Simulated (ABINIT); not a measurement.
# MgH2O2 (C2): a self-consistent loop beyond G0W0, cycle by cycle

Wanted: G0W0 and self-consistent gaps of MgH2O2 (C2), with the cost of the cycles.

Main program and level: ABINIT 10.8.3; LDA and many-body steps on it, plane waves.

### Step 1. The structure

Symmetry: C2, No. 5, monoclinic system. Conventional cell: a = 5.515 Å, b = 3.170 Å, c = 4.890 Å, α = 90.00°, β = 94.95°, γ = 90.00°. Mg has 6 O at 2.10 to 2.13 Å nearest. Nearest to H lie 1 O at 0.97 Å. Nearest to O lie 1 H at 0.97 Å and 3 Mg at 2.10 to 2.13 Å. Farther neighbours and most contacts between anions are not listed.

The cell and positions are those that the Materials Project relaxed with its own functionals (PBE, PBE+U or r2SCAN), kept fixed.

### Step 2. Empty states on the mesh, 4×4×2 mesh, 69 bands

This step: ABINIT 10.8.3; DFT, LDA, plane waves, norm-conserving pseudopotentials.

The sums over transitions need many empty states on a uniform mesh; this step solves for them.

Input file run.abi:

```
acell 3*1.0 Angstrom
rprim 
  2.757685000000 -1.585117000000 0.000000000000
  2.757685000000 1.585117000000 0.000000000000
  -0.421957000000 0.000000000000 4.872083000000
ntypat 3
znucl 12 1 8
natom 5
typat 1 2 2 3 3
xred 
  0.969525000000 0.030475000000 -0.000000000000
  0.192992000000 0.412424000000 0.592471000000
  0.587576000000 0.807008000000 0.407529000000
  0.283862000000 0.341340000000 0.784642000000
  0.658660000000 0.716138000000 0.215358000000
pp_dirpath "pseudos"
pseudos "Mg.upf, H.upf, O.upf"
ecut 38
ngkpt 4 4 2
nshiftk 1
shiftk 0 0 0
kptopt 1
chksymbreak 0
iscf -2
irdden 1
istwfk *1
nband 69
nbdbuf 6
tolwfr 1e-09
nstep 60
prtvol 0
indata_prefix "in"
outdata_prefix "out"
tmpdata_prefix "tmp"
```

The run is started by

```console
> OMP_NUM_THREADS=1 mpirun -n 8 abinit run.abi > log
```

Numbers of over 12 decimals in the logs are rounded to 6 here.

The log of the run:

```text
.Version 10.8.3 of ABINIT. v10.8.2 released Aug 2026.

 Symmetries : space group C2 (#  5); Bravais mC (1-face-center monocl.)
[... echo of the input left out ...]
== DATASET  1 ==================================================================
-   mpi_nproc: 8, omp_nthreads: 1 (-1 if OMP is not activated)

--- !DatasetInfo
iteration_state: {dtset: 1, }
dimensions: {natom: 5, nkpt: 14, mband: 69, nsppol: 1, nspinor: 1, nspden: 1, mpw: 3246, }
cutoff_energies: {ecut:  38.0, pawecutdg:  -1.0, }
[...]
1.91012    1.92670    1.93390    1.96159    2.02435    2.06443    2.10707    2.15001
   2.17217    2.19878    2.21235    2.25324    2.26527    2.29089    2.29773    2.32822
   2.33040    2.34459    2.36785    2.42488    2.49433
 prteigrs : prtvol=0 or 1, do not print more k-points.

== END DATASET(S) ==============================================================
================================================================================

 -outvars: echo values of variables after computation  --------
            nband          69
             nkpt          14
          spgroup           5
 [... the other variables as echoed above ...]

 Calculation completed.
```

Wall time 11 s (8 MPI ranks of Arm Neoverse V1, shared host); peak memory 0.53 GiB.

This step gave:

| Property | Result |
| --- | --- |
| gap | 3.968 eV |
| k of the valence top | 0, 0, 0 |
| k of the conduction bottom | 0, 0, 0 |
| least direct gap | 3.968 eV |
| k points computed | 14 |
| lowest point of the top converged band, above the valence top | 59.8610 eV |

On this mesh the gap is 3.968 eV.

The density comes from a self-consistent run that is not shown.

### Step 3. Screening, 4×4×2 mesh, 63 bands, screening to 130.6 eV

The RPA dielectric matrix is built and inverted for each q.

This step: RPA screening on LDA, plane waves, norm-conserving pseudopotentials.

run.abi, as its differences from that of step 2:

```diff
@@ -23,10 +23,11 @@
 chksymbreak 0
-iscf -2
-irdden 1
 istwfk *1
-nband 69
-nbdbuf 6
-tolwfr 1e-09
-nstep 60
-prtvol 0
+occopt 1
+irdwfk 1
+optdriver 3
+nband 63
+ecuteps 4.8
+inclvkb 2
+awtr 1
+symchi 1
 indata_prefix "in"
```

The log of the run:

```text
.Version 10.8.3 of ABINIT. v10.8.2 released Aug 2026.

 Symmetries : space group C2 (#  5); Bravais mC (1-face-center monocl.)
[... echo of the input left out ...]
== DATASET  1 ==================================================================
-   mpi_nproc: 8, omp_nthreads: 1 (-1 if OMP is not activated)

--- !DatasetInfo
iteration_state: {dtset: 1, }
dimensions: {natom: 5, nkpt: 14, mband: 63, nsppol: 1, nspinor: 1, nspden: 1, mpw: 3246, }
cutoff_energies: {ecut:  38.0, pawecutdg:  -1.0, }
electrons: {nelect:   2.40000000E+01, charge:   0.00000000E+00, occopt:   1.00000000E+00, tsmear:   1.00000000E-02, }

 SCREENING: Calculation of the susceptibility and dielectric matrices

 Based on a program developped by R.W. Godby, V. Olevano, G. Onida, and L. Reining.
 Incorporated in ABINIT by V. Olevano, G.-M. Rignanese, and M. Torrent.
.Using double precision arithmetic ; gwpc =  8

[... cell and pseudopotentials left out ...]
--------------------------------------------------------------------------------

 ==== K-mesh for the wavefunctions ====
 Number of points in the irreducible wedge :    14
[... list of points left out ...]
 Together with  2 symmetry operations and time-reversal symmetry
 yields    32 points in the full Brillouin Zone.

 ==== Q-mesh for the screening function ====
 Number of points in the irreducible wedge :    14
[... list of points left out ...]
 Together with  2 symmetry operations and time-reversal symmetry
 yields    32 points in the full Brillouin Zone.

 setmesh: FFT mesh size selected  =    24x   24x   36
          total number of points  =        20736

 vcoul_init : cutoff-mode = AUXILIARY_FUNCTION
 q-points for optical limit:   1
     1)      0.000010    0.000020    0.000030

- screening: taking advantage of time-reversal symmetry
- Maximum band index for partially occupied states nbvw = 12
- Remaining bands to be divided among processors   nbcw = 51
- Number of bands treated by each node ~6

 Number of electrons calculated from density =   24.0000; Expected =   24.0000
 average of density, n =  0.083496
 r_s =    1.4193
 omega_plasma =   27.8732 [eV]

 calculating chi0 at frequencies [eV] :
  1    0.000000E+00    0.000000E+00
  2    0.000000E+00    2.787325E+01

--------------------------------------------------------------------------------
  q-point number  1        q = ( 0.000000, 0.000000, 0.000000) [r.l.u.]
--------------------------------------------------------------------------------
[... chi0 elements left out ...]
 For q-point:  0.000010 0.000020 0.000030
  dielectric constant =   2.6016
  dielectric constant without local fields =   2.8189

  Average fulfillment of the sum rule on Im[epsilon] for q-point    1 :     48.44  [%]
[... wings left out ...]
  q-point number  2        q = ( 0.250000, 0.000000, 0.000000) [r.l.u.]
--------------------------------------------------------------------------------
[... chi0 elements left out ...]
  Average fulfillment of the sum rule on Im[epsilon] for q-point    2 :     57.61  [%]

 [... 12 further q-points ...]
```

Wall time 14 s (8 MPI ranks); peak memory 1.4 GiB.

This step gave:

- ε∞ with local fields, on this mesh, along the program's q direction: 2.602
- the same without local fields: 2.819
- plasma frequency: 27.87 eV
- plane waves in the screening matrix: 137

Local fields lower ε∞ by 8 %. On a Γ-centred mesh this coarse the value itself is usually too large, while a short band sum pulls it down.

### Step 4. G0W0

The self-energy is evaluated for the states that the input lists, and the levels follow from it, in one-shot runs by the linearised quasiparticle equation.

This step: G0W0 on LDA, plane waves, norm-conserving pseudopotentials.

run.abi, as its differences from that of step 3:

```diff
@@ -26,8 +26,15 @@
 irdwfk 1
-optdriver 3
+optdriver 4
 nband 63
+gwcalctyp 0
+ecutsigx 38
+symsigma 1
+nkptgw 1
+kptgw 
+  0.0000000000 0.0000000000 0.0000000000
+bdgw 
+  11 14
 ecuteps 4.8
-inclvkb 2
-awtr 1
-symchi 1
+irdscr 1
+ppmodel 1
 indata_prefix "in"
```

The log of the run:

```text
.Version 10.8.3 of ABINIT. v10.8.2 released Aug 2026.

 Symmetries : space group C2 (#  5); Bravais mC (1-face-center monocl.)
[... echo of the input left out ...]
== DATASET  1 ==================================================================
-   mpi_nproc: 8, omp_nthreads: 1 (-1 if OMP is not activated)

--- !DatasetInfo
iteration_state: {dtset: 1, }
dimensions: {natom: 5, nkpt: 14, mband: 63, nsppol: 1, nspinor: 1, nspden: 1, mpw: 3246, }
cutoff_energies: {ecut:  38.0, pawecutdg:  -1.0, }
electrons: {nelect:   2.40000000E+01, charge:   0.00000000E+00, occopt:   1.00000000E+00, tsmear:   1.00000000E-02, }

 SIGMA: Calculation of the GW corrections

 Based on a program developped by R.W. Godby, V. Olevano, G. Onida, and L. Reining.
 Incorporated in ABINIT by V. Olevano, G.-M. Rignanese, and M. Torrent.
.Using double precision arithmetic ; gwpc =  8

[... cell and pseudopotentials left out ...]
--------------------------------------------------------------------------------

 ==== K-mesh for the wavefunctions ====
 Number of points in the irreducible wedge :    14
[... list of points left out ...]
 Together with  2 symmetry operations and time-reversal symmetry
 yields    32 points in the full Brillouin Zone.

 ==== Q-mesh for screening function ====
 Number of points in the irreducible wedge :    14
[... list of points left out ...]
 Together with  2 symmetry operations and time-reversal symmetry
 yields    32 points in the full Brillouin Zone.

 vcoul_init : cutoff-mode = AUXILIARY_FUNCTION
 q-points for optical limit:   1
     1)      0.000010    0.000020    0.000030
 setmesh: FFT mesh size selected  =    36x   36x   54
          total number of points  =        69984

 Number of electrons calculated from density =   24.0000; Expected =   24.0000
 average of density, n =  0.083496
 r_s =    1.4193
 omega_plasma =   27.8732 [eV]

 === KS Band Gaps ===
  >>>> For spin  1
   Minimum direct gap =   3.9678 [eV], located at k-point      :   0.0000  0.0000  0.0000
   Fundamental gap    =   3.9678 [eV], Top of valence bands at :   0.0000  0.0000  0.0000
                                       Bottom of conduction at :   0.0000  0.0000  0.0000
 SIGMA fundamental parameters:
 PLASMON POLE MODEL  1
 number of plane-waves for SigmaX                 3215
 number of plane-waves for SigmaC and W            137
 number of plane-waves for wavefunctions          3215
 number of bands                                    63
 number of independent spin polarizations            1
 number of spinorial components                      1
 number of k-points in IBZ                          14
 number of q-points in IBZ                          14
 number of symmetry operations                       2
 number of k-points in BZ                           32
 number of q-points in BZ                           32
 number of frequencies for dSigma/dE                 9
 frequency step for dSigma/dE [eV]                0.25
 number of omega for Sigma on real axis              0
 max omega for Sigma on real axis  [eV]           0.00
 zcut for avoiding poles [eV]                     0.10

 EPSILON^-1 parameters (SCR file):
 dimension of the eps^-1 matrix on file            137
 dimension of the eps^-1 matrix used               137
 number of plane-waves for wavefunctions          3215
 number of bands                                    63
 number of q-points in IBZ                          14
 number of frequencies                               2
 number of real frequencies                          1
 number of imag frequencies                          1

 matrix elements of self-energy operator (all in [eV])

 Perturbative Calculation

--- !SelfEnergy_ee
iteration_state: {dtset: 1, }
kpoint     : [   0.000,    0.000,    0.000, ]
spin       : 1
KS_gap     :    3.968
QP_gap     :    6.875
Delta_QP_KS:    2.907
data: !SigmaeeData |
     Band     E0 <VxcDFT>   SigX SigC(E0)      Z dSigC/dE  Sig(E)    E-E0       E
       11   0.244 -19.618 -25.623   4.340   0.805  -0.242 -20.959  -1.340  -1.096
       12   0.279 -19.664 -25.588   4.295   0.805  -0.242 -20.976  -1.312  -1.033
       13   4.247 -11.595  -6.750  -2.995   0.863  -0.159  -9.999   1.596   5.843
       14   8.714  -9.711  -4.378  -3.343   0.871  -0.148  -7.978   1.733  10.447

== END DATASET(S) ==============================================================
================================================================================

 -outvars: echo values of variables after computation  --------
           etotal      0.0000000000E+00
            nband          63
             nkpt          14
          spgroup           5
 [... the other variables as echoed above ...]

 Calculation completed.
```

It took 2.9 s on 8 MPI ranks; peak memory 0.14 GiB.

Numbers from this step:

```
G0W0 gap on the points computed              : 6.876 eV
starting gap on the mesh                     : 3.968 eV
k of the valence top                         : 0, 0, 0
k of the conduction bottom                   : 0, 0, 0
Z at the valence top                         : 0.805
Z at the conduction bottom                   : 0.863
least direct G0W0 gap on the computed points : 6.876 eV
```

The gap on the mesh goes from 3.97 eV to 6.88 eV, a correction of +2.91 eV.

### Step 5. evGW0, cycle 1

This step: evGW0 on LDA, plane waves, norm-conserving pseudopotentials.

run.abi, as its differences from that of step 4:

```diff
@@ -28,10 +28,36 @@
 nband 63
-gwcalctyp 0
+gwcalctyp 10
 ecutsigx 38
 symsigma 1
-nkptgw 1
+nkptgw 14
 kptgw 
   0.0000000000 0.0000000000 0.0000000000
+  0.2500000000 0.0000000000 0.0000000000
+  0.5000000000 0.0000000000 0.0000000000
+  0.2500000000 0.2500000000 0.0000000000
+  0.5000000000 0.2500000000 0.0000000000
+  -0.2500000000 0.2500000000 0.0000000000
+  0.5000000000 0.5000000000 0.0000000000
+  0.0000000000 0.0000000000 0.5000000000
+  0.2500000000 0.0000000000 0.5000000000
+  0.5000000000 0.0000000000 0.5000000000
+  0.2500000000 0.2500000000 0.5000000000
+  0.5000000000 0.2500000000 0.5000000000
+  -0.2500000000 0.2500000000 0.5000000000
+  0.5000000000 0.5000000000 0.5000000000
 bdgw 
-  11 14
+  7 16
+  7 16
+  7 16
+  7 16
+  7 16
+  7 16
+  7 16
+  7 16
+  7 16
+  7 16
+  7 16
+  7 16
+  7 16
+  7 16
 ecuteps 4.8
```

The log of the run:

```text
.Version 10.8.3 of ABINIT. v10.8.2 released Aug 2026.

 Symmetries : space group C2 (#  5); Bravais mC (1-face-center monocl.)
[... echo of the input left out ...]
== DATASET  1 ==================================================================
-   mpi_nproc: 8, omp_nthreads: 1 (-1 if OMP is not activated)

--- !DatasetInfo
iteration_state: {dtset: 1, }
dimensions: {natom: 5, nkpt: 14, mband: 63, nsppol: 1, nspinor: 1, nspden: 1, mpw: 3246, }
cutoff_energies: {ecut:  38.0, pawecutdg:  -1.0, }
electrons: {nelect:   2.40000000E+01, charge:   0.00000000E+00, occopt:   1.00000000E+00, tsmear:   1.00000000E-02, }

 SIGMA: Calculation of the GW corrections

 Based on a program developped by R.W. Godby, V. Olevano, G. Onida, and L. Reining.
 Incorporated in ABINIT by V. Olevano, G.-M. Rignanese, and M. Torrent.
.Using double precision arithmetic ; gwpc =  8

[... cell and pseudopotentials left out ...]
--------------------------------------------------------------------------------

 ==== K-mesh for the wavefunctions ====
 Number of points in the irreducible wedge :    14
[... list of points left out ...]
 Together with  2 symmetry operations and time-reversal symmetry
 yields    32 points in the full Brillouin Zone.

 ==== Q-mesh for screening function ====
 Number of points in the irreducible wedge :    14
[... list of points left out ...]
 Together with  2 symmetry operations and time-reversal symmetry
 yields    32 points in the full Brillouin Zone.

 vcoul_init : cutoff-mode = AUXILIARY_FUNCTION
 q-points for optical limit:   1
     1)      0.000010    0.000020    0.000030
 setmesh: FFT mesh size selected  =    36x   36x   54
          total number of points  =        69984

 Number of electrons calculated from density =   24.0000; Expected =   24.0000
[...]
spin       : 1
KS_gap     :    8.733
QP_gap     :   12.231
Delta_QP_KS:    3.497
data: !SigmaeeData |
     Band     E_DFT   <VxcDFT>   E(N-1)  <Hhartree>   SigX  SigC[E(N-1)]    Z     dSigC/dE  Sig[E(N)]  DeltaE  E(N)_pert E(N)_diago
[...]
--- !SelfEnergy_ee
iteration_state: {dtset: 1, }
kpoint     : [   0.500,    0.500,    0.500, ]
spin       : 1
KS_gap     :    8.697
QP_gap     :   12.283
Delta_QP_KS:    3.586
data: !SigmaeeData |
     Band     E_DFT   <VxcDFT>   E(N-1)  <Hhartree>   SigX  SigC[E(N-1)]    Z     dSigC/dE  Sig[E(N)]  DeltaE  E(N)_pert E(N)_diago
[...]
15    11.759   -11.052    11.759    22.812    -5.214    -3.532     0.857    -0.167    -9.077     1.976    13.735    14.066
       16    12.550   -11.100    12.550    23.650    -4.836    -3.691     0.859    -0.164    -8.890     2.209    14.760    15.123

 New Fermi energy :        8.721944E-02 Ha ,    2.373362E+00 eV

 === QP Band Gaps ===
  >>>> For spin  1
   Minimum direct gap =   7.4465 [eV], located at k-point      :   0.0000  0.0000  0.0000
   Fundamental gap    =   7.4465 [eV], Top of valence bands at :   0.0000  0.0000  0.0000
                                       Bottom of conduction at :   0.0000  0.0000  0.0000

 writing QP data on file : out_QPS

 Convergence of QP corrections
 >>>>> For spin  1 <<<<<
.  kptgw no:  1; Maximum DeltaE = (  -1.413  -0.000) for band index:  9
.  kptgw no:  2; Maximum DeltaE = (  -1.586   0.000) for band index:  9
.  kptgw no:  3; Maximum DeltaE = (  -1.669  -0.000) for band index: 10
[...]
.  kptgw no: 13; Maximum DeltaE = (  -1.576   0.000) for band index: 10
.  kptgw no: 14; Maximum DeltaE = (  -1.672  -0.000) for band index: 10

== END DATASET(S) ==============================================================
================================================================================

 -outvars: echo values of variables after computation  --------
           etotal      0.0000000000E+00
            nband          63
             nkpt          14
          spgroup           5
 [... the other variables as echoed above ...]

 Calculation completed.
```

The job ended after 36 s (8 MPI ranks; peak memory 2.1 GiB).

This step gave:

- quasiparticle gap on the mesh: 7.447 eV
- gap of the density functional on the mesh: 3.968 eV
- k of the valence top: 0, 0, 0
- k of the conduction bottom: 0, 0, 0
- Z at the valence top: 0.805
- Z at the conduction bottom: 0.863
- least direct quasiparticle gap on the computed points: 7.447 eV

Against G0W0 in ABINIT (4×4×2 mesh, 63 bands, screening to 130.6 eV, Godby-Needs plasmon pole), the gap moves by +0.571 eV. This first cycle still uses the starting levels; it takes the full correction, at all points of the mesh, and its linearised value is 6.876 eV.

### Step 6. evGW0, cycle 2

The corrected levels of the last cycle go back in.

run.abi, as its differences from that of step 5:

```diff
@@ -65,2 +65,3 @@
 ppmodel 1
+irdqps 1
 indata_prefix "in"
```

The log of the run:

```text
.Version 10.8.3 of ABINIT. v10.8.2 released Aug 2026.

 Symmetries : space group C2 (#  5); Bravais mC (1-face-center monocl.)
[... echo of the input left out ...]
== DATASET  1 ==================================================================
-   mpi_nproc: 8, omp_nthreads: 1 (-1 if OMP is not activated)

--- !DatasetInfo
iteration_state: {dtset: 1, }
dimensions: {natom: 5, nkpt: 14, mband: 63, nsppol: 1, nspinor: 1, nspden: 1, mpw: 3246, }
cutoff_energies: {ecut:  38.0, pawecutdg:  -1.0, }
[...]
.  kptgw no:  3; Maximum DeltaE = (   0.095   0.000) for band index: 10
[...]
.  kptgw no: 13; Maximum DeltaE = (   0.075  -0.000) for band index: 10
.  kptgw no: 14; Maximum DeltaE = (   0.089  -0.000) for band index: 10

== END DATASET(S) ==============================================================
================================================================================

 -outvars: echo values of variables after computation  --------
           etotal      0.0000000000E+00
            nband          63
             nkpt          14
          spgroup           5
 [... the other variables as echoed above ...]

 Calculation completed.
```

It took 36 s on 8 MPI ranks; peak memory 2.1 GiB.

This step gave:

```
quasiparticle gap on the mesh                         : 7.321 eV
gap of the density functional on the mesh             : 3.968 eV
k of the valence top                                  : 0, 0, 0
k of the conduction bottom                            : 0, 0, 0
least direct quasiparticle gap on the computed points : 7.321 eV
```

Against the cycle before, the gap moves by −0.126 eV.

[end of part 1 of 3]

[Paths, hosts, dates, memory and timing lines, banners, echoed tables and standing remarks are left out of the program output.]

[Logs are printed without paths, hosts, clocks, repeated set-up lines and the standing remarks that a program may print on its own settings, such as how far it seeks lower states.]

[Runs of the session that timed out or met a known fault of the program may be left out.]

[Hosts, paths, dates, database ids (printed as entryN), source tags and the programs' standing remarks are cut or masked in the printed files.]

[G0W0 gaps are taken among the corrected bands and points alone; a level outside them can change the order at an edge.]

[Where the unnamed code stands beside ABINIT at settings called matched, ABINIT's density can come from a denser mesh and the files from another edition; pairs whose starting gaps differed by over 0.03 eV were left out, so agreement reads better than it is.]
